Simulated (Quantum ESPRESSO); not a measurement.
# Bands by layer and vacuum level of the (110) face of bcc Ta (6-atom slab), part 2 of 2

Wanted: the bands by layer, the work function or ionisation potential, and valence spectra of the (110) face of bcc Ta (6-atom slab). Spin–orbit coupling is left out of the bands unless a step names it.

Quantum ESPRESSO 7.5; DFT, PBEsol, plane waves, ultrasoft GBRV pseudopotentials, scalar-relativistic.

So far, work function, upper face (eV): step 5 (planar potential and vacuum level) 4.80.

## 7. Bands by layer

The bands are solved at chosen points on the fixed potential, and their plane-wave coefficients give each state's share by layer.

bands.in reads:

```
&control
  calculation = 'bands'
  prefix = 'pes'
  outdir = './tmp'
  pseudo_dir = './pp'
  verbosity = 'high'
/
&system
  ibrav = 0
  nat = 6
  ntyp = 1
  ecutwfc = 40.0
  ecutrho = 200.0
  occupations = 'smearing'
  nbnd = 47
  smearing = 'fd'
  degauss = 0.00367
/
&electrons
  conv_thr = 3.6e-08
  mixing_beta = 0.3
  electron_maxstep = 120
  mixing_mode = 'local-TF'
  diago_full_acc = .true.
/
ATOMIC_SPECIES
Ta 180.9479 ta_pbesol_v1.uspp.F.UPF
CELL_PARAMETERS angstrom
 2.860100680 0.000000000 0.000000000
 -3.813466620 2.696528660 0.000000000
 0.000000000 0.000000000 24.676310860
ATOMIC_POSITIONS crystal
Ta 1.000000000 1.000000000 0.733027300
Ta 1.000000000 0.500000000 0.643373880
Ta 1.000000000 1.000000000 0.547317900
Ta 1.000000000 0.500000000 0.452682100
Ta 1.000000000 1.000000000 0.356626120
Ta 1.000000000 0.500000000 0.266972700
K_POINTS crystal
40
 0.50000000 0.00000000 0.00000000 1
 0.45833333 0.00000000 0.00000000 1
 0.41666667 0.00000000 0.00000000 1
 0.37500000 0.00000000 0.00000000 1
 0.33333333 0.00000000 0.00000000 1
 0.29166667 0.00000000 0.00000000 1
 ! [... 32 more points ...]
 0.05000000 0.05000000 0.00000000 1
 0.02500000 0.02500000 0.00000000 1
```

Launch:

```console
OMP_NUM_THREADS=1 mpirun -n 4 pw.x -nk 4 -in bands.in > bands.out
```

It took 57 s on 4 MPI ranks of Arm Neoverse V2, shared host.

A(k,E), total over k along the path and E. Zero: Fermi level.

Ten even steps from '_' (0.0 eV⁻¹) to '@' (8.4 eV⁻¹), each cell a mean:
```
--::..::--::....::::::..__::==::::==--::..::::....::::::::__
**......::--..____::..______----++++..::....::..____....____
----....::::........____::____------==::::::--..........__..
..::::____::--==--::__::::::__::....::::::....--====--____--
__..--::::..++**++____..::..__..::::....______--****::__..::
--::..++==++**####==..==::--::----======++::--**####**__--::
....::::--++====++%%%%------++==::::--==++****++====##@@==--
....--##**++++====##%%::..--##----::::++++%%**++====++@@==..
====**##%%**--::--==##@@**%%@@++------++******==::--==++@@##
..::==**%%++----::::::==**==--++::::++**++======--::::::--++
..--##--....________________..----------::::________________
::++%%--::..________::..____::==++==++==::::::________....__
**##::--..--______..::::----::::++##**##==::..________::::--
%%==__..::__..____::..::----==::....::__--......____::..::--
::______....::..::....++++++----::::______--..::....::..--++
________..__::--::..::::..______::..______......--::..::--..
__________::..::....::______________________....::......____
__________....__....________________________....____....____
__________........::________________________............____
__________....__....__________________________..____::______
____________::....____________________________..::..________
____________......______________________________....________
```
Columns: k along the path (Å⁻¹) from 0 to 7.16 (not evenly spaced); rows upwards: E (eV) from -7.7 to 2.86.

A(k,E), top over k along the path and E. Zero: Fermi level.

Values in eV⁻¹, 12 rows by 16 columns, each cell a mean:
```
1.06 0.39 0.84 0.48 0.53 0.75 0.17 0.92 0.95 1.12 0.52 0.62 0.51 0.42 0.78 0.31
1.05 0.32 0.63 0.75 0.81 0.44 0.58 0.29 1.02 0.91 0.80 0.83 0.73 0.84 0.65 0.39
0.40 1.22 0.73 1.49 1.54 0.29 0.79 0.53 0.69 1.01 0.68 0.28 1.19 1.78 0.36 0.76
0.44 0.84 1.27 1.66 1.79 1.86 0.85 1.09 1.09 0.83 1.57 1.87 1.72 1.73 2.03 1.02
1.06 1.57 2.02 1.13 1.23 2.01 1.73 2.32 1.07 0.81 1.38 1.89 1.30 1.05 1.85 1.87
0.49 1.74 1.37 0.65 0.36 0.33 0.54 0.56 1.29 1.08 1.29 0.81 0.68 0.40 0.33 0.46
1.43 1.47 0.57 0.14 0.05 0.55 0.48 0.62 1.26 1.76 1.58 0.79 0.21 0.04 0.42 0.50
1.46 0.13 0.47 0.38 0.35 0.62 1.21 1.31 0.77 0.64 0.32 0.68 0.53 0.19 0.59 1.07
0.13 0.02 0.39 0.58 0.64 0.64 0.56 0.20 0.26 0.18 0.03 0.35 0.47 0.74 0.51 0.67
0.02 0.01 0.25 0.34 0.33 0.35 0.03 0.02 0.02 0.02 0.01 0.15 0.39 0.32 0.43 0.04
0.01 0.01 0.07 0.41 0.45 0.13 0.01 0.01 0.01 0.01 0.01 0.02 0.44 0.37 0.29 0.01
0.01 0.01 0.01 0.41 0.42 0.01 0.01 0.01 0.01 0.01 0.01 0.01 0.25 0.57 0.05 0.01
```
Columns: k along the path (Å⁻¹) from 0 to 7.16 (not evenly spaced); rows upwards: E (eV) from -7.7 to 2.86.

A(k,E), middle over k along the path and E. Zero: Fermi level.

Values in eV⁻¹, 12 rows by 16 columns, each cell a mean:
```
0.70 0.55 0.52 0.45 0.53 0.20 0.06 0.56 1.03 1.18 0.61 0.48 0.44 0.51 0.34 0.06
0.51 0.30 0.53 0.42 0.40 0.08 0.46 0.15 0.62 0.72 0.60 0.43 0.39 0.45 0.16 0.31
0.42 0.37 0.56 1.39 1.36 0.28 0.69 0.48 0.66 0.51 0.48 0.20 1.01 1.71 0.26 0.69
0.61 0.87 1.13 1.45 1.75 1.90 0.87 1.17 0.81 0.79 1.13 1.78 1.58 1.52 2.15 1.01
0.96 1.66 2.33 1.22 1.08 1.86 1.54 2.13 1.36 0.94 1.72 1.80 1.45 0.96 1.66 1.71
0.63 1.59 0.87 0.34 0.22 0.27 0.71 0.53 0.72 0.85 1.01 0.88 0.36 0.24 0.23 0.58
1.37 1.46 0.45 0.15 0.06 0.56 0.54 0.57 1.35 1.75 1.46 0.49 0.23 0.03 0.44 0.54
1.25 0.14 0.45 0.37 0.39 0.44 0.78 1.16 0.60 0.50 0.41 0.69 0.49 0.23 0.49 0.69
0.17 0.02 0.39 0.54 0.57 0.63 0.78 0.27 0.41 0.27 0.03 0.38 0.41 0.69 0.44 0.85
0.02 0.01 0.24 0.30 0.33 0.37 0.03 0.02 0.02 0.02 0.01 0.16 0.38 0.31 0.45 0.05
0.01 0.01 0.08 0.34 0.35 0.14 0.01 0.01 0.01 0.01 0.01 0.03 0.33 0.32 0.27 0.01
0.01 0.01 0.01 0.41 0.42 0.02 0.01 0.01 0.01 0.01 0.01 0.01 0.29 0.50 0.07 0.01
```
Columns: k along the path (Å⁻¹) from 0 to 7.16 (not evenly spaced); rows upwards: E (eV) from -7.7 to 2.86.

Peaks of A(k,E) at the labelled points: for each region the eleven nearest the zero at most, each over 6 % of that point's highest, and the highest may be left out; weight and spread sum the levels within three half widths or 0.3 eV, so near peaks share levels. Peaks of the spectral function, the first 40 of 126 rows:

| point | weight on | E (eV) | A (1/eV) | weight near the peak | rms spread of levels (eV) |
| --- | --- | --- | --- | --- | --- |
| (½,0) | total | -3.28 | 6.12 | 4 | 0.177 |
| (½,0) | total | -3.1 | 7.98 | 3 | 0.093 |
| (½,0) | total | -2.42 | 4.256 | 1 | 0 |
| (½,0) | total | -1.4 | 4.496 | 2 | 0.136 |
| (½,0) | total | -1.14 | 4.749 | 3 | 0.209 |
| (½,0) | total | -0.9 | 4.552 | 2 | 0.121 |
| (½,0) | total | 0.28 | 7.993 | 2 | 0.008 |
| (½,0) | total | 1.9 | 7.737 | 4 | 0.117 |
| (½,0) | total | 2.1 | 8.573 | 5 | 0.161 |
| (½,0) | total | 2.28 | 5.739 | 3 | 0.096 |
| (½,0) | total | 2.68 | 4.446 | 1 | 0 |
| (½,0) | top | -3.28 | 2.415 | 1.421 | 0.178 |
| (½,0) | top | -3.12 | 2.204 | 0.946 | 0.097 |
| (½,0) | top | -2.42 | 1.273 | 0.297 | 0 |
| (½,0) | top | -1.4 | 1.301 | 0.609 | 0.135 |
| (½,0) | top | -1.14 | 1.586 | 1.062 | 0.208 |
| (½,0) | top | -0.9 | 1.98 | 0.781 | 0.119 |
| (½,0) | top | 0.28 | 2.334 | 0.582 | 0.008 |
| (½,0) | top | 1.9 | 2.928 | 1.356 | 0.112 |
| (½,0) | top | 2.08 | 2.783 | 1.773 | 0.166 |
| (½,0) | top | 2.28 | 2.241 | 1.029 | 0.099 |
| (½,0) | top | 2.68 | 2.028 | 0.467 | 0 |
| (½,0) | middle | -3.1 | 3.614 | 1.107 | 0.066 |
| (½,0) | middle | -2.42 | 1.709 | 0.405 | 0 |
| (½,0) | middle | -1.4 | 1.895 | 0.783 | 0.135 |
| (½,0) | middle | -1.14 | 1.577 | 0.876 | 0.176 |
| (½,0) | middle | -0.9 | 0.591 | 0.439 | 0.099 |
| (½,0) | middle | 0.28 | 3.326 | 0.836 | 0.008 |
| (½,0) | middle | 1.84 | 2.174 | 1.288 | 0.124 |
| (½,0) | middle | 2.1 | 3.006 | 1.453 | 0.15 |
| (½,0) | middle | 2.68 | 0.39 | 0.065 | 0 |
| Γ | total | -1.56 | 5.544 | 2 | 0.058 |
| Γ | total | -1.48 | 5.594 | 2 | 0.058 |
| Γ | total | -0.98 | 4.536 | 1 | 0 |
| Γ | total | -0.56 | 5.715 | 3 | 0.098 |
| Γ | total | -0.4 | 7.175 | 3 | 0.098 |
| Γ | total | 0.26 | 10.91 | 4 | 0.141 |
| Γ | total | 0.56 | 9.016 | 4 | 0.2 |
| Γ | total | 0.84 | 5.635 | 4 | 0.199 |
| Γ | total | 1.04 | 5.41 | 3 | 0.191 |

States with weight above 0.08 nearest the zero at (½,0) of the zone, within the window kept, -7.7 to 2.9 eV (levels that the program groups as degenerate share a row):

```
E (eV)  weight, total  weight, top  weight, middle
 -1.40           1.00         0.28            0.44
 -1.13           1.00         0.33            0.34
 -0.89           1.00         0.45            0.09
  0.27           1.00         0.30            0.39
  0.29           1.00         0.28            0.44
  1.83           1.00         0.29            0.41
  1.91           1.00         0.45            0.10
  2.06           1.00         0.30            0.39
  2.13           1.00         0.31            0.39
  2.29           1.00         0.42            0.17
```

States with weight above 0.08 nearest the zero at Γ of the zone, within the window kept, -7.7 to 2.9 eV (levels that the program groups as degenerate share a row):

| E (eV) | weight, total | weight, top | weight, middle |
| --- | --- | --- | --- |
| -0.98 | 1.00 | 0.20 | 0.60 |
| -0.56 | 1.00 | 0.41 | 0.18 |
| -0.41 | 1.00 | 0.47 | 0.07 |
| -0.33 | 1.00 | 0.30 | 0.41 |
| 0.19 | 1.00 | 0.45 | 0.11 |
| 0.26 | 1.00 | 0.36 | 0.27 |
| 0.28 | 1.00 | 0.17 | 0.65 |
| 0.56 | 1.00 | 0.23 | 0.53 |
| 0.58 | 1.00 | 0.28 | 0.44 |
| 0.84 | 1.00 | 0.29 | 0.42 |

States with weight above 0.08 nearest the zero at (0,½) of the zone, within the window kept, -7.7 to 2.9 eV (levels that the program groups as degenerate share a row):

```
E (eV)  weight, total  weight, top  weight, middle
 -4.27           2.00         0.56            0.89
 -3.88           2.00         0.86            0.28
 -3.26           2.00         0.63            0.75
 -1.54           2.00         0.46            1.08
 -1.45           2.00         0.80            0.40
 -1.34           2.00         0.75            0.51
 -0.33           2.00         0.65            0.70
  0.50           2.00         0.69            0.61
  1.45           2.00         0.72            0.56
```

States with weight above 0.08 nearest the zero at (½,½) of the zone, within the window kept, -7.7 to 2.9 eV (levels that the program groups as degenerate share a row):

```
E (eV)  weight, total  weight, top  weight, middle
 -4.27           2.00         0.56            0.89
 -3.88           2.00         0.86            0.28
 -3.26           2.00         0.63            0.75
 -1.54           2.00         0.46            1.08
 -1.45           2.00         0.80            0.40
 -1.34           2.00         0.75            0.51
 -0.33           2.00         0.65            0.70
  0.50           2.00         0.69            0.61
  1.45           2.00         0.72            0.56
```

## 8. Results

```yaml
work_function: 4.80 eV
states_held_at_the_top: -1.47 eV at Γ (47 % on each face)
ta_5d_centre_of_the_filled_part_above_minus_10_ev_from_the_plotted_curve_layer_1: -1.60 eV
ta_5d_centre_of_the_filled_part_above_minus_10_ev_from_the_plotted_curve_layer_3: -1.71 eV
ta_5d_centre_of_the_filled_part_above_minus_10_ev_from_the_plotted_curve_middle: -1.71 eV
```

In words: The Fermi level of the (110) face of bcc Ta (6-atom slab) lies 4.80 eV below the vacuum. 1 level of weight over 0.3 between −3.0 and 3.0 eV at the labelled points keeps to the outer layers (over 36 % in the top region, under 6 % in the middle), as surface states do (in so thin a slab a quantum-well level with a node in the middle can look the same); it lies at -1.47 eV (Γ). At 21.2 eV the valence spectrum has its highest listed peaks within 9.05 eV at 0.5 eV (Ta 5d), 1.3 eV (Ta 5d) and 2.9 eV (Ta 5d). At 1486.7 eV the valence spectrum has its highest listed peaks within 9.05 eV at 0.5 eV (Ta 5d), 1.3 eV (Ta 5d) and 2.9 eV (Ta 5d). The shell named is the one with most of the intensity, cross sections included, not always the one with most states there. Small or evenly spaced maxima in the DOS and spectra can be ripples of the k-mesh or the slab's few quantum-well levels. Spin–orbit coupling is left out, which matters for the heavy atoms here. The slab's own atoms span 11.5 Å, so bulk bands appear as a few quantum-well levels, and states of the two faces can mix.

[Logs are printed without paths, hosts, clocks, repeated set-up lines and the standing remarks that a program may print on its own settings, such as how far it seeks lower states.]

[Hosts, paths, dates, database ids (printed as entryN), source tags and the programs' standing remarks are cut or masked in the printed files.]

[Maps of the electrostatic potential energy from the unnamed code leave out the sawtooth potential of an applied field or a dipole correction, so their vacuum need not be flat; work functions include it.]
